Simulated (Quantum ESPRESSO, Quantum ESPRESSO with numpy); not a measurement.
# Band extrema and thermoelectric coefficients of SiO2, part 7 of 7

Wanted: the gap, valleys, effective masses and constant-relaxation-time transport of SiO2.

Quantum ESPRESSO 7.5; DFT PBEsol, scalar-relativistic, plane waves, GBRV ultrasoft pseudopotentials.

So far. Step 6 (Bands along a path): On this path the gap is direct, 5.59 eV, with the valence top at Γ and the conduction bottom at Γ. Step 7 (Curvature at the band edges): The refined gap is 5.585 eV, within a few meV of the value on the ground-state mesh.

## Step 8: Boltzmann transport at constant relaxation time

Boltzmann transport with one relaxation time: doping only moves the chemical potential, and τ drops out of the Seebeck and Hall coefficients.

This step: DFT PBEsol, scalar-relativistic, plane waves, GBRV ultrasoft pseudopotentials (Quantum ESPRESSO with numpy post-processing).

Numbers from this step:

- hole density-of-states mass at 300 K: 2.12 m_e, all valleys
- electron density-of-states mass at 300 K: 0.477 m_e, all valleys; rough where light
- gap used: 5.585 eV

Rigid bands, constant relaxation time; rows that the mesh does not resolve are left out; y agrees with x. Transport, by row, the first 40 of 48 rows:

| T (K) | doping (cm^-3, + holes) | mu - E_VBM (eV) | S x (uV/K) | S z (uV/K) | sigma/tau x (1/(Ω m s)) | sigma/tau z (1/(Ω m s)) | kappa_e/tau x (W/(m K s)) | kappa_e/tau z (W/(m K s)) | S² sigma/tau x (W/(m K² s)) | S² sigma/tau z (W/(m K² s)) | R_H, B along z (cm³/C) | Lorenz number (1e-8 V²/K²) | conductivity mass (m_e) | minority/majority carriers | mean S with tau ~ 1/DOS (uV/K) |
| --- | --- | --- | --- | --- | --- | --- | --- | --- | --- | --- | --- | --- | --- | --- | --- |
| 300 | -1.00e21 | 6.19 | -16.8 | -23.6 | 4.50e19 | 4.94e19 | 3.26e14 | 3.47e14 | 1.27e10 | 2.74e10 | -0.00625 | 2.39 | 0.607 | 7.90e-106 | -11.9 |
| 300 | -3.00e20 | 5.87 | -41.6 | -42.1 | 1.39e19 | 1.21e19 | 9.93e13 | 8.97e13 | 2.42e10 | 2.15e10 | -0.0208 | 2.4 | 0.634 | 6.20e-100 | -26.1 |
| 300 | -1.00e20 | 5.731 | -75.6 | -64.5 | 4.83e18 | 4.73e18 | 3.32e13 | 3.24e13 | 2.76e10 | 1.97e10 | -0.0623 | 2.29 | 0.587 | 4.10e-97 | -40.3 |
| 300 | -3.00e19 | 5.647 | -136.4 | -124.2 | 1.51e18 | 1.69e18 | 9.67e12 | 1.01e13 | 2.81e10 | 2.61e10 | -0.208 | 2.08 | 0.538 | 3.50e-95 | -87.5 |
| 300 | -1.00e19 | 5.601 | -212.8 | -201.5 | 5.16e17 | 6.04e17 | 3.11e12 | 3.33e12 | 2.34e10 | 2.45e10 | -0.623 | 1.94 | 0.517 | 6.40e-94 | -157.5 |
| 300 | -3.00e18 | 5.562 | -309.3 | -298.3 | 1.56e17 | 1.86e17 | 9.13e11 | 9.89e11 | 1.50e10 | 1.66e10 | -2.08 | 1.88 | 0.508 | 9.30e-93 | -250.4 |
| 300 | -1.00e18 | 5.532 | -401.8 | -390.8 | 5.23e16 | 6.26e16 | 3.02e11 | 3.29e11 | 8.44e9 | 9.57e9 | -6.23 | 1.86 | 0.506 | 9.00e-92 | -341.6 |
| 300 | -1.00e17 | 5.471 | -599.2 | -588.3 | 5.24e15 | 6.29e15 | 3.01e10 | 3.28e10 | 1.88e9 | 2.18e9 | -62.3 | 1.85 | 0.504 | 9.40e-90 | -538.5 |
| 300 | 1.00e17 | 0.172 | 801.8 | 823.5 | 1.10e15 | 1.27e15 | 7.17e9 | 1.25e10 | 7.04e8 | 8.63e8 | 67.3 | 2.59 | 2.44 | 9.40e-90 | 708.9 |
| 300 | 1.00e18 | 0.1124 | 603.5 | 625.4 | 1.09e16 | 1.27e16 | 7.17e10 | 1.25e11 | 3.99e9 | 4.97e9 | 6.73 | 2.59 | 2.44 | 9.40e-92 | 510.6 |
| 300 | 3.00e18 | 0.0838 | 509.3 | 531.5 | 3.28e16 | 3.81e16 | 2.15e11 | 3.76e11 | 8.50e9 | 1.08e10 | 2.24 | 2.59 | 2.45 | 1.00e-92 | 416.4 |
| 300 | 1.00e19 | 0.052 | 406.9 | 430.4 | 1.09e17 | 1.26e17 | 7.16e11 | 1.25e12 | 1.80e10 | 2.34e10 | 0.673 | 2.6 | 2.46 | 9.10e-94 | 314.1 |
| 300 | 3.00e19 | 0.0219 | 316.1 | 342.9 | 3.22e17 | 3.72e17 | 2.14e12 | 3.73e12 | 3.21e10 | 4.37e10 | 0.225 | 2.63 | 2.5 | 9.40e-95 | 223.5 |
| 300 | 1.00e20 | -0.0148 | 224.8 | 261.8 | 1.02e18 | 1.19e18 | 7.02e12 | 1.21e13 | 5.17e10 | 8.16e10 | 0.0681 | 2.69 | 2.61 | 6.80e-96 | 132.9 |
| 300 | 3.00e20 | -0.0557 | 158 | 212 | 2.77e18 | 3.49e18 | 2.00e13 | 3.28e13 | 6.91e10 | 1.57e11 | 0.0231 | 2.69 | 2.81 | 4.70e-97 | 71 |
| 300 | 1.00e21 | -0.1142 | 111.8 | 155.6 | 7.62e18 | 1.35e19 | 5.69e13 | 9.10e13 | 9.52e10 | 3.27e11 | 0.00698 | 2.38 | 2.94 | 1.50e-98 | 42.4 |
| 600 | -1.00e21 | 6.187 | -33.2 | -44 | 4.46e19 | 4.88e19 | 6.22e14 | 6.89e14 | 4.92e10 | 9.46e10 | -0.00625 | 2.33 | 0.612 | 3.90e-53 | -24.1 |
| 600 | -3.00e20 | 5.863 | -79.4 | -82.6 | 1.39e19 | 1.25e19 | 1.87e14 | 1.82e14 | 8.77e10 | 8.52e10 | -0.0208 | 2.3 | 0.629 | 6.90e-50 | -52.8 |
| 600 | -1.00e20 | 5.714 | -137 | -126.7 | 4.78e18 | 4.55e18 | 6.11e13 | 6.07e13 | 8.97e10 | 7.31e10 | -0.0624 | 2.16 | 0.599 | 3.70e-48 | -87.8 |
| 600 | -3.00e19 | 5.613 | -220 | -205.3 | 1.47e18 | 1.51e18 | 1.79e13 | 1.80e13 | 7.11e10 | 6.36e10 | -0.208 | 2.02 | 0.57 | 8.80e-47 | -159.6 |
| 600 | -1.00e19 | 5.543 | -307.3 | -291.8 | 4.95e17 | 5.23e17 | 5.92e12 | 5.94e12 | 4.67e10 | 4.45e10 | -0.624 | 1.96 | 0.559 | 1.00e-45 | -243.3 |
| 600 | -3.00e18 | 5.477 | -408.3 | -392.5 | 1.49e17 | 1.59e17 | 1.77e12 | 1.78e12 | 2.49e10 | 2.45e10 | -2.08 | 1.93 | 0.554 | 1.20e-44 | -342.8 |
| 600 | -1.00e18 | 5.419 | -502.1 | -486.3 | 4.98e16 | 5.33e16 | 5.88e11 | 5.91e11 | 1.25e10 | 1.26e10 | -6.24 | 1.93 | 0.553 | 1.10e-43 | -436.3 |
| 600 | -1.00e17 | 5.299 | -700.2 | -684.4 | 4.98e15 | 5.34e15 | 5.87e10 | 5.91e10 | 2.44e9 | 2.50e9 | -62.4 | 1.92 | 0.552 | 1.10e-41 | -634.1 |
| 600 | 1.00e17 | 0.4244 | 950.5 | 995.5 | 7.81e14 | 1.28e15 | 9.60e9 | 1.61e10 | 7.05e8 | 1.27e9 | 70.7 | 2.07 | 2.97 | 1.10e-41 | 842.9 |
| 600 | 1.00e18 | 0.3053 | 752.1 | 797.1 | 7.80e15 | 1.28e16 | 9.59e10 | 1.61e11 | 4.41e9 | 8.14e9 | 7.07 | 2.07 | 2.97 | 1.10e-43 | 644.6 |
| 600 | 3.00e18 | 0.2485 | 657.6 | 702.5 | 2.34e16 | 3.84e16 | 2.88e11 | 4.82e11 | 1.01e10 | 1.90e10 | 2.36 | 2.07 | 2.97 | 1.30e-44 | 550.1 |
| 600 | 1.00e19 | 0.186 | 554.2 | 599.1 | 7.79e16 | 1.28e17 | 9.57e11 | 1.60e12 | 2.39e10 | 4.60e10 | 0.707 | 2.06 | 2.98 | 1.10e-45 | 446.8 |
| 600 | 3.00e19 | 0.1286 | 460.6 | 505.2 | 2.33e17 | 3.85e17 | 2.85e12 | 4.77e12 | 4.93e10 | 9.82e10 | 0.235 | 2.06 | 2.98 | 1.20e-46 | 353.7 |
| 600 | 1.00e20 | 0.0644 | 360.4 | 404.1 | 7.64e17 | 1.28e18 | 9.33e12 | 1.55e13 | 9.92e10 | 2.10e11 | 0.0704 | 2.03 | 3.01 | 1.10e-47 | 255 |
| 600 | 3.00e20 | 0.0024 | 274.5 | 315.2 | 2.21e18 | 3.87e18 | 2.66e13 | 4.42e13 | 1.66e11 | 3.84e11 | 0.0233 | 1.96 | 3.06 | 1.10e-48 | 173.8 |
| 600 | 1.00e21 | -0.0747 | 192 | 221.1 | 6.72e18 | 1.31e19 | 7.68e13 | 1.33e14 | 2.48e11 | 6.42e11 | 0.00674 | 1.8 | 3.18 | 7.30e-50 | 107.1 |
| 900 | -1.00e21 | 6.182 | -49.1 | -63.3 | 4.41e19 | 4.89e19 | 8.83e14 | 9.94e14 | 1.06e11 | 1.96e11 | -0.00626 | 2.24 | 0.617 | 2.30e-35 | -35 |
| 900 | -3.00e20 | 5.85 | -111 | -118.5 | 1.39e19 | 1.29e19 | 2.62e14 | 2.72e14 | 1.71e11 | 1.81e11 | -0.0208 | 2.18 | 0.624 | 5.50e-33 | -79 |
| 900 | -1.00e20 | 5.685 | -182.3 | -178.3 | 4.73e18 | 4.47e18 | 8.58e13 | 9.03e13 | 1.57e11 | 1.42e11 | -0.0625 | 2.09 | 0.607 | 1.40e-31 | -130.5 |
| 900 | -3.00e19 | 5.56 | -274.3 | -265.3 | 1.44e18 | 1.41e18 | 2.55e13 | 2.69e13 | 1.08e11 | 9.94e10 | -0.208 | 2.02 | 0.591 | 2.30e-30 | -213.3 |
| 900 | -1.00e19 | 5.465 | -365.1 | -354.6 | 4.82e17 | 4.80e17 | 8.47e12 | 8.92e12 | 6.43e10 | 6.04e10 | -0.625 | 1.99 | 0.585 | 2.30e-29 | -301.1 |
| 900 | -3.00e18 | 5.369 | -467.4 | -456.4 | 1.45e17 | 1.45e17 | 2.54e12 | 2.67e12 | 3.17e10 | 3.03e10 | -2.08 | 1.98 | 0.583 | 2.70e-28 | -402.4 |
| 900 | -1.00e18 | 5.282 | -561.6 | -550.6 | 4.84e16 | 4.85e16 | 8.45e11 | 8.90e11 | 1.53e10 | 1.47e10 | -6.25 | 1.97 | 0.582 | 2.50e-27 | -496.4 |
| 900 | -1.00e17 | 5.103 | -759.9 | -748.7 | 4.84e15 | 4.86e15 | 8.45e10 | 8.90e10 | 2.79e9 | 2.72e9 | -62.5 | 1.97 | 0.582 | 2.50e-25 | -694.5 |

Mean of the diagonal. Table of Seebeck coefficient by p-type doping:

| p-type doping (cm^-3) | 300 K (μV/K) | 600 K (μV/K) | 900 K (μV/K) |
| --- | --- | --- | --- |
| 1.0e17 | 809 | 966 | 1026 |
| 1.0e18 | 611 | 767 | 828 |
| 3.0e18 | 517 | 673 | 733 |
| 1.0e19 | 415 | 569 | 630 |
| 3.0e19 | 325 | 476 | 535 |
| 1.0e20 | 237 | 375 | 432 |
| 3.0e20 | 176 | 288 | 340 |
| 1.0e21 | 126 | 202 | 242 |

The density of states has structure finer than the step of the table below, so its rows give means over 0.25 eV, whole bins alone (the curve runs from -1.5 to 7.06 eV). Peaks (eV: height): -1.260: 9.95, -0.980: 15.2, -0.900: 12.7, -0.460: 11.7.

Table of density of states by energy, zero at the valence-band maximum; means over each step:

| energy (eV) | density of states (states/eV/cell) |
| --- | --- |
| -1.25 | 6.99 |
| -1.00 | 10.6 |
| -0.75 | 11.4 |
| -0.50 | 9.97 |
| -0.25 | 8.58 |
| 0.00 | 0.719 |
| 0.25 | 0 |
| 0.50 | 0 |
| 0.75 | 0 |
| 1.00 | 0 |
| 1.25 | 0 |
| 1.50 | 0 |
| 1.75 | 0 |
| 2.00 | 0 |
| 2.25 | 0 |
| 2.50 | 0 |
| 2.75 | 0 |
| 3.00 | 0 |
| 3.25 | 0 |
| 3.50 | 0 |
| 3.75 | 0 |
| 4.00 | 0 |
| 4.25 | 0 |
| 4.50 | 0 |
| 4.75 | 0 |
| 5.00 | 0 |
| 5.25 | 0 |
| 5.50 | 0.00911 |
| 5.75 | 0.206 |
| 6.00 | 0.376 |
| 6.25 | 0.476 |
| 6.50 | 0.618 |
| 6.75 | 0.810 |

Settings: bands on 10×10×6 points, 581 star functions (5 a point), sums on 60×60×42; no shift of the gap.

The thermal density-of-states mass of electrons, 0.48 mₑ, agrees with 0.54 mₑ from the curvature and the valley count.

## Step 9: Results

```yaml
gap: 5.585 eV, direct
valence_band_maximum: Γ
conduction_band_minimum: Γ
electron_masses_m: 0.537, 0.539, 0.539
hole_masses_m: 1.65, 1.92, 1.92
seebeck_coefficient_at_300_k_n_type_1e19_cm_minus3_x_y_z: -213, -213, -202 µV/K
seebeck_coefficient_at_300_k_p_type_1e19_cm_minus3_x_y_z: 407, 407, 430 µV/K
```

SiO2 has a direct gap of 5.59 eV at this level, from Γ to Γ, with conductivity masses of 0.54 mₑ (from the curvature) for electrons and 1.8 mₑ for holes. The conduction valley is nearly isotropic. At 1e20 cm⁻³ and 300 K the power factor over τ is larger for holes, by a factor of 2.5; equal relaxation times are assumed, which favours heavy bands. Between 1e17 and 1e18 cm⁻³ the Seebeck coefficient of holes falls by 198 µV/K, the (k/e) ln 10 = 198 µV/K a decade of a non-degenerate gas. At 300 K and 1e18 cm⁻³ the holes give a Lorenz number of 2.59e-8 V²/K², against 1.86e-8 for one parabolic band: non-parabolic or further bands raise it, and so does an edge that the interpolation resolves poorly, so the value is rough. Semilocal functionals usually give gaps that are too small, and light masses that are too light along with them.

Measured cost of this study's runs, whether or not they are used above (Quantum ESPRESSO's pw.x, PBEsol, SiO2, 12 atoms, cutoff 45 Ry), all on 4 MPI ranks of Arm Neoverse V1, shared host:

| run | k-mesh | dense mesh | runs | wall time |
| --- | --- | --- | --- | --- |
| SCF | 4×4×4 | – | 2 | 26 to 51 s each |
| cell relaxation | 4×4×4 | – | 1 | 8.6 min |
| states at fixed density | 10×10×6 | 10×10×6 | 1 | 2.3 min |
| bands at fixed density | – | – | 2 | 2.1 to 2.6 min each |

Each time is that of one step. Some steps read the files of earlier runs, which need not all be listed here.

[Launcher and loader lines and one remark on files are left out of these logs.]

[Logs are printed without paths, hosts, clocks, repeated set-up lines and the standing remarks that a program may print on its own settings, such as how far it seeks lower states.]

[Hosts, paths, dates, database ids (printed as entryN), source tags and the programs' standing remarks are cut or masked in the printed files.]
